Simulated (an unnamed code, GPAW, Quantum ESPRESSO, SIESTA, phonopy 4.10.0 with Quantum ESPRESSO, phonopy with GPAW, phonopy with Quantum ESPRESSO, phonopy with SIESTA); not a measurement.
# PbSe (Clausthalite): modes at Γ in several programs

Is this structure of PbSe (Clausthalite) stable at the zone centre, and do the programs agree?

Method: DFT LDA, plane waves, GBRV ultrasoft pseudopotentials (first level), in Quantum ESPRESSO 7.5.

### 1. Starting point

Symmetry: Fm-3m, No. 225, cubic system. Conventional cell: a = 6.121 Å, b = 6.121 Å, c = 6.121 Å, α = 90.00°, β = 90.00°, γ = 90.00°. Pb has 6 Se at 3.06 Å nearest. Nearest to Se lie 6 Pb at 3.06 Å. Farther neighbours and most contacts between anions are not listed.

Coordinates:

```cif
data_structure
_symmetry_space_group_name_H-M 'P 1'
_symmetry_Int_Tables_number 1
_cell_length_a 4.3284
_cell_length_b 4.3284
_cell_length_c 4.3284
_cell_angle_alpha 60.000
_cell_angle_beta 60.000
_cell_angle_gamma 60.000
_cell_volume 57.34
loop_
_atom_site_label
_atom_site_type_symbol
_atom_site_fract_x
_atom_site_fract_y
_atom_site_fract_z
_atom_site_occupancy
Pb1 Pb 0.00000 0.00000 0.00000 1
Se2 Se 0.50000 0.50000 0.50000 1
```

### 2. A first look

A cheap run with smearing and empty bands tells whether the crystal has a gap, which sets the smearing width and the k meshes later on.

This step: DFT LDA, scalar-relativistic, plane waves, PAW; PAW set soft_1 (unnamed code).

Contents of input.yaml:

```yaml
crystal:
  lattice:
    - [0.0, 3.06065, 3.06065]
    - [3.06065, 0.0, 3.06065]
    - [3.06065, 3.06065, 0.0]
  atoms:
    - { symbol: Pb, position: [0.0, 0.0, 0.0] }
    - { symbol: Se, position: [0.5, 0.5, 0.5] }
kpoints:
  mp_grid: { grid: [6, 6, 6] }
hamiltonian:
  xc: lda
  pseudopotentials: { kind: paw, paw: { folder: soft_1 }, xc_functional: pbe }
scf:
  occupations: { method: gaussian, width: 0.1 }
output:
  forces: true
  stress: true
  eigenvalues: true
```

The run is started by

```bash
$ dft run input.yaml --threads 4 --pin off --max-ram 9216MiB --backend cpu --events-out ev --progress --plain --runs-dir out
```

Numbers of over 12 decimals in the logs are rounded to 6 here.

The program printed:

```text
Engine: dft, aarch64-unknown-linux-gnu
Pseudopotentials: kind: paw
Pseudopotential: Pb, paw, valence charge 14, recommended cutoff 420 eV (normal), soft_1/Pb.paw
Pseudopotential: Se, paw, valence charge 16, recommended cutoff 420 eV (normal), soft_1/Se.paw
Functional definition: SPW92
  exchange = slater_x
  correlation = pw_c
Crystal: 2 atoms, lattice volume = 57.342 Å³
Basis set: ecut = 420 eV, 1139 PW (Γ)
Bands: 19, of which v1, the nominal top of the filled ones, is band 15 counted from 1 (14 counted from 0)
Symmetry: 48 space group operations
Space group: Fm-3m (ITA 225), of the structure as read, at distance tolerance 3.9e-5 Å
k-points: 16 of 216
Non-local potential: Pb, projectors of the file, l = 0: 2, l = 1: 2, l = 2: 2, l = 3: 1
Non-local potential: Se, projectors of the file, l = 0: 2, l = 1: 2, l = 2: 3, l = 3: 1
[...]
E_ewald      = -3011.707258
  E_core_change = 2.139736  (= ΣΔE_core)
  E_smearing   = -0.000829  (= −TS)
  E_closure    = -0.000000  (closes the sum)
  Σ components = -16988.441568   (vs F -16988.441568, Δ=0.00e0)
--- Forces (eV/Å), atoms counted from 1 ---
  atom   1  Pb    -0.00000000     0.00000000     0.00000000
  atom   2  Se    -0.00000000     0.00000000     0.00000000
  max |Σ_I F_I| component: 4.08e-30 eV/Å
--- Stress (GPa, compression-positive) ---
       -2.187230       0.000000      -0.000000
        0.000000      -2.187230      -0.000000
       -0.000000      -0.000000      -2.187230
  P = ⅓ Tr σ = -2.1872 GPa (-21.872 kbar)
--- Band table (eV; the first three rows and the last of 16) ---
  k-point 0: bands = [... 11 lower, 2.1552, 6.7475, 6.7475, 6.7475, 13.2085, 13.2085, 13.2085, 15.1155]
  k-point 1: bands = [... 11 lower, 1.5208, 6.8221, 6.8221, 7.1717, 11.6344, 12.1815, 12.1815, 14.8611]
  k-point 2: bands = [... 11 lower, 0.3369, 7.0253, 7.0253, 7.8919, 9.8500, 10.8089, 10.8089, 15.6070]
  k-point 15: bands = [... 11 lower, 0.6133, 3.9638, 4.8249, 6.9699, 11.4710, 12.9240, 14.0069, 15.0698]
[key lines of the parts left out:]
SCF converged after 6 iterations
Free energy (F): -16988.441568 eV
Fermi energy:    8.676200 eV
```

Run time: 0.39 s. Hardware: 4 threads of Arm Neoverse V2, shared host; peak memory 0.3 GiB; 1 s of CPU time.

Worked out from the results:

* pressure: -2.187 GPa
* volume per atom: 28.67 Å³
* gap on the k-mesh: 0.1923 eV

A gap of 0.19 eV on this mesh is too small to trust, so smearing is kept; the start stands at -2.2 GPa.

### 3. Relaxing the cell, Quantum ESPRESSO LDA

A level has its own equilibrium cell, which is sought here; levels that aren't relaxed below take the first one's cell. Plane waves with GBRV ultrasoft potentials: the basis doesn't move with the atoms and converges with the cutoff.

This step: DFT LDA, plane waves, GBRV ultrasoft pseudopotentials (Quantum ESPRESSO 7.5).

Contents of relax.py:

```python
import os
import numpy as np
from ase.io import read, write
from ase.calculators.espresso import Espresso, EspressoProfile
from ase.constraints import FixSymmetry
from ase.optimize import BFGS
from ase.filters import FrechetCellFilter

def calculator(label):
    return Espresso(profile=EspressoProfile(command='mpirun -n 4 pw.x -nk 4', pseudo_dir=os.path.abspath('pseudo')), directory=label,
                    pseudopotentials={'Pb': 'Pb.upf', 'Se': 'Se.upf'}, kpts=(10, 10, 10),
                    input_data=dict(ecutwfc=54.0, ecutrho=324.0, occupations='smearing', smearing='fd', degauss=0.00735, conv_thr=1e-10,
                                    mixing_beta=0.7, electron_maxstep=200, tprnfor=True, tstress=True))

atoms = read('POSCAR')
atoms.set_constraint(FixSymmetry(atoms, symprec=1e-3))
atoms.calc = calculator('relax')
opt = BFGS(FrechetCellFilter(atoms), trajectory='relax.traj')
if not opt.run(fmax=0.002, steps=80):
    raise RuntimeError('relaxation not converged')
print('cell', atoms.cell.cellpar().round(4), 'volume per atom', round(atoms.get_volume() / len(atoms), 4))
```

Contents of POSCAR:

```
Pb Se
 1.0000000000000000
     0.0000000000000000    3.0606499999999999    3.0606499999999999
     3.0606499999999999    0.0000000000000000    3.0606499999999999
     3.0606499999999999    3.0606499999999999    0.0000000000000000
 Pb  Se 
   1   1
Direct
  0.0000000000000000  0.0000000000000000 -0.0000000000000000
  0.5000000000000000  0.5000000000000000  0.5000000000000000
```

The run is started by

```bash
$ python relax.py
```

The program printed:

```text
[clock times left out]
Step          Energy          fmax
BFGS:    0    -2820.377979        0.399078
BFGS:    1    -2820.384109        0.320433
BFGS:    2    -2820.394708        0.014494
BFGS:    3    -2820.394733        0.000227
cell [ 4.2684  4.2684  4.2684 60.     60.     60.    ] volume per atom 27.4948
```

Relaxation path:

| step | energy less that of the first step (eV) | volume (Å³) |
| --- | --- | --- |
| 1 | 0.0000 | 57.34 |
| 2 | -0.0061 | 56.85 |
| 3 | -0.0167 | 54.91 |
| 4 | -0.0168 | 54.99 |

| conventional cell, symmetrised | before | after | change |
| --- | --- | --- | --- |
| a (Å) | 6.121 | 6.036 | -1.4 % |
| b (Å) | 6.121 | 6.036 | -1.4 % |
| c (Å) | 6.121 | 6.036 | -1.4 % |
| volume (Å³/atom) | 28.67 | 27.49 | -4.1 % |

Final coordinates:

```
Pb Se
1.0
     0.00000    3.01821    3.01821
     3.01821    0.00000    3.01821
     3.01821    3.01821    0.00000
Pb Se
1 1
Direct
  0.00000 0.00000 0.00000
  0.50000 0.50000 0.50000
```

Worked out from the results:

```yaml
volume_per_atom: 27.49 Å³
```

The cutoff is raised for this step, since the stress converges more slowly than the forces and a low one would shrink the cell.

### 4. Displaced cells, Quantum ESPRESSO LDA (own cell)

At the zone centre all cells move alike, so single atoms of the unit cell are moved, by 0.02 Å along the few directions that symmetry leaves unlike.

Contents of forces.py:

```python
import os
import numpy as np
from ase.io import read, write
from ase.calculators.espresso import Espresso, EspressoProfile
from glob import glob

def calculator(label):
    return Espresso(profile=EspressoProfile(command='mpirun -n 4 pw.x -nk 4', pseudo_dir=os.path.abspath('pseudo')), directory=label,
                    pseudopotentials={'Pb': 'Pb.upf', 'Se': 'Se.upf'}, kpts=(10, 10, 10),
                    input_data=dict(ecutwfc=40.0, ecutrho=240.0, occupations='smearing', smearing='fd', degauss=0.00735, conv_thr=1e-10,
                                    mixing_beta=0.7, electron_maxstep=200, tprnfor=True, tstress=False))

forces = []
for name in sorted(glob('POSCAR-*')):
    atoms = read(name, format='vasp')
    atoms.calc = calculator(name.replace('POSCAR', 'disp'))
    forces.append(atoms.get_forces())
    print(name, 'energy', round(atoms.get_potential_energy(), 6), 'eV  largest force', round(float(abs(forces[-1]).max()), 5), 'eV/A', flush=True)
np.save('forces.npy', np.array(forces))
```

Contents of POSCAR:

```
Pb Se
 1.0000000000000000
     0.0000000000000000    3.0182133000000002    3.0182133000000011
     3.0182133000000011    0.0000000000000000    3.0182133000000011
     3.0182133000000011    3.0182133000000007    0.0000000000000000
 Pb  Se 
   1   1
Direct
  0.0000000000000000  0.0000000000000000  0.0000000000000000
  0.4999999999999999  0.5000000000000001  0.4999999999999999
```

Contents of displace.py:

```python
import phonopy
from phonopy.interface.calculator import read_crystal_structure, write_supercells_with_displacements

cell, info = read_crystal_structure('POSCAR', interface_mode='vasp')
ph = phonopy.Phonopy(cell, supercell_matrix=[1, 1, 1], primitive_matrix='P')
ph.generate_displacements(distance=0.02)
write_supercells_with_displacements('vasp', ph.supercell, ph.supercells_with_displacements)
ph.save('phonopy_disp.yaml')
print(len(ph.supercells_with_displacements), 'displaced supercells of', len(ph.supercell), 'atoms')
```

The run is started by

```bash
$ python displace.py
$ python forces.py
```

The program printed:

```text
POSCAR-001 energy -2820.388096 eV  largest force 0.00936 eV/A
POSCAR-002 energy -2820.388171 eV  largest force 0.00943 eV/A
```

The largest force component is 0.0094 eV/Å. The forces are taken at 40 Ry, well under the cutoff of the relaxation, so they carry a larger basis error.

### 5. From forces to phonons, Quantum ESPRESSO LDA (own cell)

Forces over shifts give the constants, symmetry fills in the rest, and the drift of the forces is removed so that the acoustic modes vanish at Γ.

Contents of phonons.py:

```python
import numpy as np
import phonopy

ph = phonopy.load('phonopy_disp.yaml', produce_fc=False, is_nac=False)
f = np.load('forces.npy')
ph.forces = f - f.mean(axis=1, keepdims=True)
ph.produce_force_constants()
ph.symmetrize_force_constants()
ph.run_qpoints([[0, 0, 0]])
print('THz', np.round(ph.qpoints.frequencies[0], 3))
ph.set_irreps([0, 0, 0], degeneracy_tolerance=0.05)
ph.show_irreps()
```

The run is started by

```bash
$ python phonons.py
```

The program printed:

```text
THz [-0.    -0.     0.     1.685  1.685  1.685]

-------------------------------
  Irreducible representations
-------------------------------
q-point: [0. 0. 0.]
Point group: m-3m
Point group at q-point: m-3m

Original rotation matrices:

     1         2         3         4         5         6
 --------  --------  --------  --------  --------  --------
  1  0  0  -1  0  0   1  1  1  -1 -1 -1   0  1  0   0 -1  0
  0  1  0   0 -1  0   0  0 -1   0  0  1   1  0  0  -1  0  0
  0  0  1   0  0 -1  -1  0  0   1  0  0  -1 -1 -1   1  1  1

     7         8         9        10        11        12
 --------  --------  --------  --------  --------  --------
  0  0 -1   0  0  1  -1 -1 -1   1  1  1   0 -1  0   0  1  0
  1  1  1  -1 -1 -1   0  0  1   0  0 -1  -1  0  0   1  0  0
  0 -1  0   0  1  0   0  1  0   0 -1  0   0  0 -1   0  0  1

    13        14        15        16        17        18
 --------  --------  --------  --------  --------  --------
  0  0  1   0  0 -1  -1  0  0   1  0  0   0  0  1   0  0 -1
 -1 -1 -1   1  1  1   0 -1  0   0  1  0   1  0  0  -1  0  0
  1  0  0  -1  0  0   1  1  1  -1 -1 -1   0  1  0   0 -1  0

    19        20        21        22        23        24
 --------  --------  --------  --------  --------  --------
 -1  0  0   1  0  0  -1 -1 -1   1  1  1   0 -1  0   0  1  0
  1  1  1  -1 -1 -1   0  1  0   0 -1  0   0  0 -1   0  0  1
  0  0 -1   0  0  1   1  0  0  -1  0  0   1  1  1  -1 -1 -1

    25        26        27        28        29        30
 --------  --------  --------  --------  --------  --------
  0  1  0   0 -1  0   0  0 -1   0  0  1   1  0  0  -1  0  0
 -1 -1 -1   1  1  1   0 -1  0   0  1  0   0  0  1   0  0 -1
  0  0  1   0  0 -1  -1  0  0   1  0  0  -1 -1 -1   1  1  1

    31        32        33        34        35        36
 --------  --------  --------  --------  --------  --------
  1  1  1  -1 -1 -1   0  1  0   0 -1  0   0  0 -1   0  0  1
[...]
37        38        39        40        41        42
 --------  --------  --------  --------  --------  --------
[...]
43        44        45        46        47        48
 --------  --------  --------  --------  --------  --------
[...]
Transformation matrix:

 0.000  0.500  0.500
 0.500  0.000  0.500
 0.500  0.500  0.000

Rotation matrices after transformation matrix:

     E         i        C4        S4       C4^2       sgh
 --------  --------  --------  --------  --------  --------
[...]
C4        S4       C4^2       sgh       C2        sgd
 --------  --------  --------  --------  --------  --------
[...]
C4^2       sgh       C2        sgd       C3        S6
 --------  --------  --------  --------  --------  --------
[...]
C2        sgd       C3        S6        C4        S4
 --------  --------  --------  --------  --------  --------
[...]
C3        S6        C2        sgd       C3        S6
 --------  --------  --------  --------  --------  --------
[...]
C4        S4        C3        S6        C4        S4
 --------  --------  --------  --------  --------  --------
[...]
0  1  0   0 -1  0   0  0  1   0  0 -1   0  0  1   0  0 -1
  1  0  0  -1  0  0   1  0  0  -1  0  0   0 -1  0   0  1  0

    C3        S6        C2        sgd       C3        S6
 --------  --------  --------  --------  --------  --------
  0 -1  0   0  1  0  -1  0  0   1  0  0   0 -1  0   0  1  0
  0  0  1   0  0 -1   0  0  1   0  0 -1   0  0 -1   0  0  1
 -1  0  0   1  0  0   0  1  0   0 -1  0   1  0  0  -1  0  0

    C2        sgd       C3        S6        C4        S4
 --------  --------  --------  --------  --------  --------
 -1  0  0   1  0  0   0  1  0   0 -1  0   1  0  0  -1  0  0
  0  0 -1   0  0  1   0  0 -1   0  0  1   0  0 -1   0  0  1
  0 -1  0   0  1  0  -1  0  0   1  0  0   0  1  0   0 -1  0

Character table:

  1 (  -0.000): T1u
    ( 3,   0.0) ( 3, 180.0) ( 1,   0.0) ( 1, 180.0) ( 1, 180.0) ( 1,   0.0)
    ( 1,   0.0) ( 1, 180.0) ( 1, 180.0) ( 1,   0.0) ( 1, 180.0) ( 1,   0.0)
    ( 1, 180.0) ( 1,   0.0) ( 1, 180.0) ( 1,   0.0) ( 0,   0.0) ( 0,   0.0)
    ( 1, 180.0) ( 1,   0.0) ( 0,   0.0) ( 0,   0.0) ( 1,   0.0) ( 1, 180.0)
    ( 0,   0.0) ( 0,   0.0) ( 1, 180.0) ( 1,   0.0) ( 0,   0.0) ( 0,   0.0)
    ( 1,   0.0) ( 1, 180.0) ( 0,   0.0) ( 0,   0.0) ( 1,   0.0) ( 1, 180.0)
    ( 0,   0.0) ( 0,   0.0) ( 1, 180.0) ( 1,   0.0) ( 0,   0.0) ( 0,   0.0)
    ( 1, 180.0) ( 1,   0.0) ( 0,   0.0) ( 0,   0.0) ( 1,   0.0) ( 1, 180.0)

  4 (   1.685): T1u
    ( 3,   0.0) ( 3, 180.0) ( 1,   0.0) ( 1, 180.0) ( 1, 180.0) ( 1,   0.0)
    ( 1,   0.0) ( 1, 180.0) ( 1, 180.0) ( 1,   0.0) ( 1, 180.0) ( 1,   0.0)
    ( 1, 180.0) ( 1,   0.0) ( 1, 180.0) ( 1,   0.0) ( 0,   0.0) ( 0,   0.0)
    ( 1, 180.0) ( 1,   0.0) ( 0,   0.0) ( 0,   0.0) ( 1,   0.0) ( 1, 180.0)
    ( 0,   0.0) ( 0,   0.0) ( 1, 180.0) ( 1,   0.0) ( 0,   0.0) ( 0,   0.0)
    ( 1,   0.0) ( 1, 180.0) ( 0,   0.0) ( 0,   0.0) ( 1,   0.0) ( 1, 180.0)
    ( 0,   0.0) ( 0,   0.0) ( 1, 180.0) ( 1,   0.0) ( 0,   0.0) ( 0,   0.0)
    ( 1, 180.0) ( 1,   0.0) ( 0,   0.0) ( 0,   0.0) ( 1,   0.0) ( 1, 180.0)
```

Numbers from this step:

| Quantity | Value |
| --- | --- |
| highest optical zone-centre mode (no LO-TO term) | 56.21 cm⁻¹ |
| lowest optical zone-centre mode | 56.21 cm⁻¹ |

No LO-TO term; unit eigenvectors of the mass-weighted matrix. The modes at Γ (shares of kinetic energy by element, %):

| mode | frequency (cm⁻¹) | symmetry | Pb % | Se % |
| --- | --- | --- | --- | --- |
| 1 | 0.0 | T1u | 72 | 28 |
| 2 | 0.0 | T1u | 72 | 28 |
| 3 | 0.0 | T1u | 72 | 28 |
| 4 | 56.2 | T1u | 28 | 72 |
| 5 | 56.2 | T1u | 28 | 72 |
| 6 | 56.2 | T1u | 28 | 72 |

Displacements in mode 4 (56.2 cm⁻¹), the largest set to 1:
```
Pb1  0.00  0.00 -0.38
Se2  0.00  0.00  1.00
```

The lowest optical mode at Γ lies at 56 cm⁻¹.

### 6. Relaxing the cell, GPAW LDA

A level has its own equilibrium cell, which is sought here; levels that aren't relaxed below take the first one's cell. Plane waves don't move with the atoms and converge with the cutoff; the PAW setups add fixed atomic parts.

This step: DFT LDA, scalar-relativistic, plane waves, GPAW PAW setups (GPAW 26.7.0).

Contents of relax.py:

```python
import os
import numpy as np
from ase.io import read, write
from gpaw import GPAW, PW, FermiDirac
from ase.constraints import FixSymmetry
from ase.optimize import BFGS
from ase.filters import FrechetCellFilter

def calculator(label):
    return GPAW(mode=PW(650), xc='LDA', kpts={'size': (10, 10, 10), 'gamma': True}, occupations=FermiDirac(0.1),
                convergence={'forces': 1e-4, 'density': 1e-7}, maxiter=200, txt=label + '.txt')

atoms = read('POSCAR')
atoms.set_constraint(FixSymmetry(atoms, symprec=1e-3))
atoms.calc = calculator('relax')
opt = BFGS(FrechetCellFilter(atoms), trajectory='relax.traj')
if not opt.run(fmax=0.002, steps=80):
    raise RuntimeError('relaxation not converged')
print('cell', atoms.cell.cellpar().round(4), 'volume per atom', round(atoms.get_volume() / len(atoms), 4))
```

POSCAR is that of step 4.

The run is started by

```bash
$ mpirun -n 4 gpaw python relax.py
```

The program printed:

```text
[clock times left out]
Step          Energy          fmax
BFGS:    0       -9.717420        0.015936
BFGS:    1       -9.717430        0.012542
BFGS:    2       -9.717444        0.000035
cell [ 4.2661  4.2661  4.2661 60.     60.     60.    ] volume per atom 27.4507
cell [ 4.2661  4.2661  4.2661 60.     60.     60.    ] volume per atom 27.4507
cell [ 4.2661  4.2661  4.2661 60.     60.     60.    ] volume per atom 27.4507
cell [ 4.2661  4.2661  4.2661 60.     60.     60.    ] volume per atom 27.4507
```

Little changed from the start: no atom moved by 0.005 Å and no cell edge by 0.1 %.

Numbers from this step:

```yaml
volume_per_atom: 27.45 Å³
```

Its volume is 0.2 % below that of the first level. The cutoff is raised for this step, since the stress converges more slowly than the forces and a low one would shrink the cell.

### 7. Displaced cells, GPAW LDA (own cell)

Contents of forces.py:

```python
import os
import numpy as np
from ase.io import read, write
from gpaw import GPAW, PW, FermiDirac
from glob import glob
from ase.parallel import parprint, world

def calculator(label):
    return GPAW(mode=PW(600), xc='LDA', kpts={'size': (10, 10, 10), 'gamma': True}, occupations=FermiDirac(0.1),
                convergence={'forces': 1e-4, 'density': 1e-7}, maxiter=200, txt=label + '.txt')

forces = []
for name in sorted(glob('POSCAR-*')):
    atoms = read(name, format='vasp')
    atoms.calc = calculator(name.replace('POSCAR', 'disp'))
    forces.append(atoms.get_forces())
    parprint(name, 'energy', round(atoms.get_potential_energy(), 6), 'eV  largest force', round(float(abs(forces[-1]).max()), 5), 'eV/A', flush=True)
if world.rank == 0:
    np.save('forces.npy', np.array(forces))
```

Contents of POSCAR:

```
Pb Se
 1.0000000000000000
     0.0000000000000000    3.0166006999999992    3.0166007000000006
     3.0166007000000001    0.0000000000000000    3.0166007000000006
     3.0166007000000001    3.0166006999999997    0.0000000000000000
 Pb  Se 
   1   1
Direct
  0.0000000000000000  0.0000000000000000  0.0000000000000000
  0.4999999999999999  0.5000000000000001  0.4999999999999999
```

displace.py is that of step 4.

The run is started by

```bash
$ python displace.py
$ mpirun -n 4 gpaw python forces.py
```

The program printed:

```text
POSCAR-001 energy -9.716189 eV  largest force 0.00869 eV/A
POSCAR-002 energy -9.716189 eV  largest force 0.00869 eV/A
```

Worked out from the results:

```
net force left over, by displaced cell : 0, 0 eV/Å
```

The largest force component is 0.0087 eV/Å.

(Part 1 of 2 ends here.)

[Host names and launcher messages were left out of these logs when they were recorded.]

[Logs are printed without paths, hosts, clocks, repeated set-up lines and the standing remarks that a program may print on its own settings, such as how far it seeks lower states.]

[Hosts, paths, dates, database ids (printed as entryN), source tags and the programs' standing remarks are cut or masked in the printed files.]
